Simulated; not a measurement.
In doubt: masses and optical values from hybrid runs of this build are listed as unsure (in some of the runs), which bears on the screening that GW takes from such a start.

Consider SnS2 (P-3m1).

Symmetry: P-3m1, No. 164, trigonal system. The conventional cell has a = 3.646 Å, b = 3.646 Å, c = 5.893 Å, α = 90.00°, β = 90.00°, γ = 120.00°. Nearest to Sn lie 6 S at 2.58 Å. S has 3 Sn at 2.58 Å nearest. Farther neighbours and most contacts between anions are not listed.

```cif
data_structure
_symmetry_space_group_name_H-M 'P 1'
_symmetry_Int_Tables_number 1
_cell_length_a 3.6456
_cell_length_b 3.6456
_cell_length_c 5.8934
_cell_angle_alpha 90.000
_cell_angle_beta 90.000
_cell_angle_gamma 120.000
_cell_volume 67.83
loop_
_atom_site_label
_atom_site_type_symbol
_atom_site_fract_x
_atom_site_fract_y
_atom_site_fract_z
_atom_site_occupancy
Sn1 Sn 0.00000 0.00000 0.00000 1
S2 S 0.33333 0.66667 0.25224 1
S3 S 0.66667 0.33333 0.74776 1
```

Geometry: measured lattice cell, ions relaxed with PBE; the structure entry is the Materials Project's. The runs that relaxed it are not among those shown. PAW set soft_2, made with PBE.

Gaps computed with an electronic-structure code without a self-energy: HSE06 2.24 eV, PBE0 2.94 eV and LDA 1.19 eV.

**Question.** What gap should G0W0 on HSE06 give (6×6×4 mesh, 202 empty bands, screening to 120 eV, default PAW files)?

About 2.59 eV: on its mesh the run moves the gap from 2.32 eV by +0.35 eV, and the mesh misses the edges by 0.08 eV. Among the scalar-relativistic levels given, PBE0 is nearest (+0.35 eV). Bands and cutoff are finite, so the gap is not at the basis limit. The miss can reach some tenths of an eV and take either sign; the mesh is an error of its own. The many-body steps are scalar-relativistic: spin-orbit coupling is not in them.

Wall times in the study that this comes from, which may hold more runs than are used here (SnS2, 3 atoms, cutoff 420 eV), all on 1 × NVIDIA H100 80GB HBM3 (shared by up to 6 runs) with 3 threads of AMD EPYC 7R13 (Zen 3), shared host:

| run | level | k-mesh | empty bands | screening cutoff | frequencies | wall time |
| --- | --- | --- | --- | --- | --- | --- |
| SCF and bands | HSE06 | 6×6×4 | – | – | – | 35 s |
| G0W0 | HSE06 | 6×6×4 | 202 | 120 eV | contour deformation | 56 s |
| SCF and bands | PBE0 | 6×6×4 | – | – | – | 21 s |
| SCF and bands | LDA | 12×12×4 | – | – | – | 5.5 s |

[Paths, hosts, dates, memory and timing lines, banners, echoed tables and standing remarks are left out of the program output.]

[Logs are printed without paths, hosts, clocks, repeated set-up lines and the standing remarks that a program may print on its own settings, such as how far it seeks lower states.]

[Runs of the session that timed out or met a known fault of the program may be left out.]

[Cells called generated may have been cut or substituted from an entry of the Crystallography Open Database or the Materials Project.]

[Hosts, paths, dates, database ids (printed as entryN), source tags and the programs' standing remarks are cut or masked in the printed files.]
